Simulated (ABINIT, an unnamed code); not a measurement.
# A GW chain in ABINIT: AgBr (Bromargyrite), part 3 of 3

How does a plane-wave GW calculation on AgBr (Bromargyrite) run from the first input to the gap?

ABINIT 10.8.3; PBE and many-body steps on it, plane waves. Known limits of the many-body steps: not at the basis limit; d shell near the gap, gap tends to lie low; no spin-orbit coupling; coarse k mesh.

So far. Step 4 (Empty states on the mesh, 4×4×4 mesh, 114 bands): On this mesh the gap is 0.676 eV. Step 5 (Screening, 4×4×4 mesh, 106 bands, screening to 149.7 eV): Local fields lower ε∞ by 7 %. On a Γ-centred mesh this coarse the value itself is usually too large, while a short band sum pulls it down.

## 6. Self-energy, 4×4×4 mesh, 106 bands, screening to 149.7 eV

The self-energy is evaluated for the states that the input lists, and the levels follow from it, in one-shot runs by the linearised quasiparticle equation.

This step: G0W0 on PBE, plane waves, norm-conserving pseudopotentials.

Input file run.abi:

```
acell 3*1.0 Angstrom
rprim 
  0.000000000000 2.887250000000 2.887250000000
  2.887250000000 0.000000000000 2.887250000000
  2.887250000000 2.887250000000 0.000000000000
ntypat 2
znucl 47 35
natom 2
typat 1 2
xred 
  0.000000000000 0.000000000000 0.000000000000
  0.500000000000 0.500000000000 0.500000000000
pp_dirpath "pseudos"
pseudos "Ag.upf, Br.upf"
ecut 37
ngkpt 4 4 4
nshiftk 1
shiftk 0 0 0
kptopt 1
chksymbreak 0
istwfk *1
occopt 1
irdwfk 1
optdriver 4
nband 106
gwcalctyp 0
ecutsigx 37
symsigma 1
nkptgw 2
kptgw 
  0.5000000000 0.0000000000 0.0000000000
  0.0000000000 0.0000000000 0.0000000000
bdgw 
  12 15
  11 17
ecuteps 5.5
irdscr 1
ppmodel 1
indata_prefix "in"
outdata_prefix "out"
tmpdata_prefix "tmp"
```

Launch:

```
OMP_NUM_THREADS=1 mpirun -n 4 abinit run.abi > log
```

Numbers of over 12 decimals in the logs are rounded to 6 here.

Log:

```text
.Version 10.8.3 of ABINIT. v10.8.2 released Aug 2026.

 Symmetries : space group Fm -3 m (#225); Bravais cF (face-center cubic)
[... echo of the input left out ...]
== DATASET  1 ==================================================================
-   mpi_nproc: 4, omp_nthreads: 1 (-1 if OMP is not activated)

--- !DatasetInfo
iteration_state: {dtset: 1, }
dimensions: {natom: 2, nkpt: 8, mband: 106, nsppol: 1, nspinor: 1, nspden: 1, mpw: 3512, }
cutoff_energies: {ecut:  37.0, pawecutdg:  -1.0, }
electrons: {nelect:   2.60000000E+01, charge:   0.00000000E+00, occopt:   1.00000000E+00, tsmear:   1.00000000E-02, }

 SIGMA: Calculation of the GW corrections

 Based on a program developped by R.W. Godby, V. Olevano, G. Onida, and L. Reining.
 Incorporated in ABINIT by V. Olevano, G.-M. Rignanese, and M. Torrent.
.Using double precision arithmetic ; gwpc =  8

[... cell and pseudopotentials left out ...]
--------------------------------------------------------------------------------

 ==== K-mesh for the wavefunctions ====
 Number of points in the irreducible wedge :     8
[... list of points left out ...]
 Together with 48 symmetry operations and time-reversal symmetry
 yields    64 points in the full Brillouin Zone.

 ==== Q-mesh for screening function ====
 Number of points in the irreducible wedge :     8
[... list of points left out ...]
 Together with 48 symmetry operations and time-reversal symmetry
 yields    64 points in the full Brillouin Zone.

 vcoul_init : cutoff-mode = AUXILIARY_FUNCTION
 q-points for optical limit:   1
     1)      0.000010    0.000020    0.000030
 setmesh: FFT mesh size selected  =    45x   45x   45
          total number of points  =        91125

 Number of electrons calculated from density =   26.0000; Expected =   26.0000
 average of density, n =  0.080038
 r_s =    1.4395
 omega_plasma =   27.2899 [eV]

 === KS Band Gaps ===
  >>>> For spin  1
   Minimum direct gap =   2.5442 [eV], located at k-point      :   0.0000  0.0000  0.0000
   Fundamental gap    =   0.6764 [eV], Top of valence bands at :   0.5000  0.0000  0.0000
                                       Bottom of conduction at :   0.0000  0.0000  0.0000
 SIGMA fundamental parameters:
 PLASMON POLE MODEL  1
 number of plane-waves for SigmaX                 3479
 number of plane-waves for SigmaC and W            181
 number of plane-waves for wavefunctions          3479
 number of bands                                   106
 number of independent spin polarizations            1
 number of spinorial components                      1
 number of k-points in IBZ                           8
 number of q-points in IBZ                           8
 number of symmetry operations                      48
 number of k-points in BZ                           64
 number of q-points in BZ                           64
 number of frequencies for dSigma/dE                 9
 frequency step for dSigma/dE [eV]                0.25
 number of omega for Sigma on real axis              0
 max omega for Sigma on real axis  [eV]           0.00
 zcut for avoiding poles [eV]                     0.10

 EPSILON^-1 parameters (SCR file):
 dimension of the eps^-1 matrix on file            181
 dimension of the eps^-1 matrix used               181
 number of plane-waves for wavefunctions          3479
 number of bands                                   106
 number of q-points in IBZ                           8
 number of frequencies                               2
 number of real frequencies                          1
 number of imag frequencies                          1

 matrix elements of self-energy operator (all in [eV])

 Perturbative Calculation

--- !SelfEnergy_ee
iteration_state: {dtset: 1, }
kpoint     : [   0.500,    0.000,    0.000, ]
spin       : 1
KS_gap     :    3.789
QP_gap     :    4.536
Delta_QP_KS:    0.746
data: !SigmaeeData |
     Band     E0 <VxcDFT>   SigX SigC(E0)      Z dSigC/dE  Sig(E)    E-E0       E
       12   4.662 -19.756 -24.013   3.485   0.798  -0.254 -20.372  -0.616   4.046
       13   4.662 -19.756 -24.013   3.485   0.798  -0.254 -20.372  -0.616   4.046
       14   8.451  -8.729  -4.696  -3.876   0.832  -0.202  -8.599   0.130   8.582
       15  11.151 -13.263  -7.266  -4.968   0.799  -0.252 -12.441   0.822  11.973

--- !SelfEnergy_ee
iteration_state: {dtset: 1, }
kpoint     : [   0.000,    0.000,    0.000, ]
spin       : 1
KS_gap     :    2.544
QP_gap     :    3.659
Delta_QP_KS:    1.115
data: !SigmaeeData |
     Band     E0 <VxcDFT>   SigX SigC(E0)      Z dSigC/dE  Sig(E)    E-E0       E
       11   2.794 -13.189 -16.662   2.462   0.797  -0.254 -13.995  -0.806   1.988
       12   2.794 -13.189 -16.662   2.462   0.797  -0.254 -13.995  -0.806   1.988
       13   2.794 -13.189 -16.662   2.462   0.797  -0.254 -13.995  -0.806   1.988
       14   5.338 -10.519  -6.429  -3.715   0.826  -0.211 -10.210   0.309   5.648
       15  14.594 -11.297  -6.448  -4.277   0.819  -0.221 -10.828   0.469  15.063
       16  14.594 -11.297  -6.448  -4.277   0.819  -0.221 -10.828   0.469  15.063
       17  14.594 -11.297  -6.448  -4.277   0.819  -0.221 -10.828   0.469  15.063

== END DATASET(S) ==============================================================
================================================================================

 -outvars: echo values of variables after computation  --------
           etotal      0.0000000000E+00
            nband         106
             nkpt           8
          spgroup         225
 [... the other variables as echoed above ...]

 Calculation completed.
```

Numbers from this step:

- G0W0 gap on the points computed: 1.602 eV
- starting gap on the mesh: 0.6764 eV
- k of the valence top: 0.5, 0, 0
- k of the conduction bottom: 0, 0, 0
- Z at the valence top: 0.798
- Z at the conduction bottom: 0.826
- least direct G0W0 gap on the computed points: 3.660 eV

The gap on the mesh goes from 0.68 eV to 1.60 eV, a correction of +0.93 eV.

Limits: finite bands, cutoff and mesh; d shell near the gap, gap tends to lie low; no spin-orbit coupling; coarse k mesh. v1 is the top filled band, c1 the lowest empty one. The levels before and after the correction (eV, zero at the valence-band top of each column):

|  | conduction bottom | valence top |
| --- | --- | --- |
| Kohn-Sham | 0.68 | 0.00 |
| G0W0 | 1.60 | 0.00 |

|  | level | energy (eV) |
| --- | --- | --- |
| Kohn-Sham | (0.5 0 0) v2-v1 | 0.000 |
| Kohn-Sham | (0.5 0 0) c1 | 3.789 |
| Kohn-Sham | (0.5 0 0) c2 | 6.489 |
| Kohn-Sham | Γ v3-v1 | -1.868 |
| Kohn-Sham | Γ c1 | 0.676 |
| Kohn-Sham | Γ c2-c4 | 9.932 |
| G0W0 | (0.5 0 0) v2-v1 | 0.000 |
| G0W0 | (0.5 0 0) c1 | 4.536 |
| G0W0 | (0.5 0 0) c2 | 7.927 |
| G0W0 | Γ v3-v1 | -2.058 |
| G0W0 | Γ c1 | 1.602 |
| G0W0 | Γ c2-c4 | 11.017 |

## 8. Outcome

```json
{
  "PBE gap": "0.68 eV, indirect",
  "G0W0 gap on the mesh": "1.60 eV",
  "GW settings": "4×4×4 mesh, 106 bands, screening to 149.7 eV, Godby-Needs plasmon pole",
  "known limits": "not at the basis limit; d shell near the gap, gap tends to lie low; no spin-orbit coupling; coarse k mesh"
}
```

**Reading.** G0W0 moves the gap on the mesh from 0.68 eV to 1.60 eV (+0.93 eV), with Z of 0.80 and 0.83 at the edges. Local fields lower the RPA ε∞ on this mesh from 7.27 to 6.73; a Γ-centred mesh this coarse tends to raise both, most where the direct gap is narrow, while a short band sum lowers them. Only 2 of the mesh's irreducible points were corrected, so a valley elsewhere could overtake. The dearest step here is «empty states on the mesh». Bands and cutoff are finite, so the gap is not at the basis limit. The miss can reach some tenths of an eV and take either sign; the mesh is an error of its own. In the G0W0 run levels were corrected at 2 k points alone, so a gap called «on the mesh» is the least over those, and an edge elsewhere would be missed. The 4×4×4 mesh is coarse for this cell, which bears on the long-range parts of exchange and screening. A d shell, filled or nearly so, lies near the gap. One-shot GW converges very slowly in bands there, not always from below, and on a semilocal start the gap tends to come out low; starts rich in exact exchange can overshoot instead. The many-body steps are scalar-relativistic: spin-orbit coupling is not in them.

[Paths, hosts, dates, memory and timing lines, banners, echoed tables and standing remarks are left out of the program output.]

[Logs are printed without paths, hosts, clocks, repeated set-up lines and the standing remarks that a program may print on its own settings, such as how far it seeks lower states.]

[Runs of the session that timed out or met a known fault of the program may be left out.]

[Hosts, paths, dates, database ids (printed as entryN), source tags and the programs' standing remarks are cut or masked in the printed files.]

[G0W0 gaps are taken among the corrected bands and points alone; a level outside them can change the order at an edge.]

[Where the unnamed code stands beside ABINIT at settings called matched, ABINIT's density can come from a denser mesh and the files from another edition; pairs whose starting gaps differed by over 0.03 eV were left out, so agreement reads better than it is.]
